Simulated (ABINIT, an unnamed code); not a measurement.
An input for ABINIT 10.8.3 (LiTaO3 (R3c)):

```
acell 3*1.0 Angstrom
rprim 
  2.576999999999 1.487831643701 4.594333333300
  -2.576999999999 1.487831643701 4.594333333300
  -0.000000000000 -2.975663287402 4.594333333300
ntypat 3
znucl 3 73 8
natom 10
typat 1 1 2 2 3 3 3 3 3 3
xred 
  0.280800000000 0.280800000000 0.280800000000
  0.780800000000 0.780800000000 0.780800000000
  0.000900000000 0.000900000000 0.000900000000
  0.500900000000 0.500900000000 0.500900000000
  0.119270000000 0.363700000000 0.726430000000
  0.726430000000 0.119270000000 0.363700000000
  0.363700000000 0.726430000000 0.119270000000
  0.226430000000 0.863700000000 0.619270000000
  0.863700000000 0.619270000000 0.226430000000
  0.619270000000 0.226430000000 0.863700000000
pp_dirpath "pseudos"
pseudos "Li.upf, Ta.upf, O.upf"
ecut 36
iscf -2
irdden 1
kptopt 0
nkpt 31
kpt 
  0.00000000 0.00000000 0.00000000
  -0.12500000 -0.12500000 -0.12500000
  -0.25000000 -0.25000000 -0.25000000
  -0.37500000 -0.37500000 -0.37500000
  -0.50000000 -0.50000000 -0.50000000
  -0.50000000 -0.43414546 -0.56585454
  -0.50000000 -0.36829091 -0.63170909
  -0.50000000 -0.30243636 -0.69756363
  -0.50000000 -0.23658182 -0.76341818
  -0.23658182 0.23658182 -0.50000000
  -0.17743636 0.17743636 -0.50000000
  -0.11829091 0.11829091 -0.50000000
  -0.05914546 0.05914546 -0.50000000
  0.00000000 0.00000000 -0.50000000
  0.00000000 0.00000000 -0.37500000
  0.00000000 0.00000000 -0.25000000
  0.00000000 0.00000000 -0.12500000
  0.00000000 0.00000000 0.00000000
  0.00000000 0.09207273 -0.09207273
  0.00000000 0.18414546 -0.18414546
  0.00000000 0.27621818 -0.27621818
  -0.00000000 0.36829091 -0.36829091
  -0.36829091 0.00000000 -0.63170909
  -0.40121818 0.00000000 -0.59878182
  -0.43414546 0.00000000 -0.56585454
  -0.46707273 0.00000000 -0.53292727
  -0.50000000 0.00000000 -0.50000000
  -0.37500000 0.00000000 -0.37500000
  -0.25000000 0.00000000 -0.25000000
  -0.12500000 0.00000000 -0.12500000
  0.00000000 0.00000000 0.00000000
istwfk *1
nband 41
nbdbuf 2
tolwfr 1e-08
nstep 40
prtwf 0
prtvol 0
indata_prefix "in"
outdata_prefix "out"
tmpdata_prefix "tmp"
```

```sh
OMP_NUM_THREADS=1 mpirun -n 16 abinit run.abi > log
```

Estimate wall time and host memory on 16 MPI ranks of Arm Neoverse V2, shared host.

It took 19 s; on shared hardware allow 9.4 s to 37 s. Peak host memory was 1.4 GiB.

[Paths, hosts, dates, memory and timing lines, banners, echoed tables and standing remarks are left out of the program output.]

[Logs are printed without paths, hosts, clocks, repeated set-up lines and the standing remarks that a program may print on its own settings, such as how far it seeks lower states.]

[Runs of the session that timed out or met a known fault of the program may be left out.]

[Hosts, paths, dates, database ids (printed as entryN), source tags and the programs' standing remarks are cut or masked in the printed files.]

[G0W0 gaps are taken among the corrected bands and points alone; a level outside them can change the order at an edge.]

[Where the unnamed code stands beside ABINIT at settings called matched, ABINIT's density can come from a denser mesh and the files from another edition; pairs whose starting gaps differed by over 0.03 eV were left out, so agreement reads better than it is.]
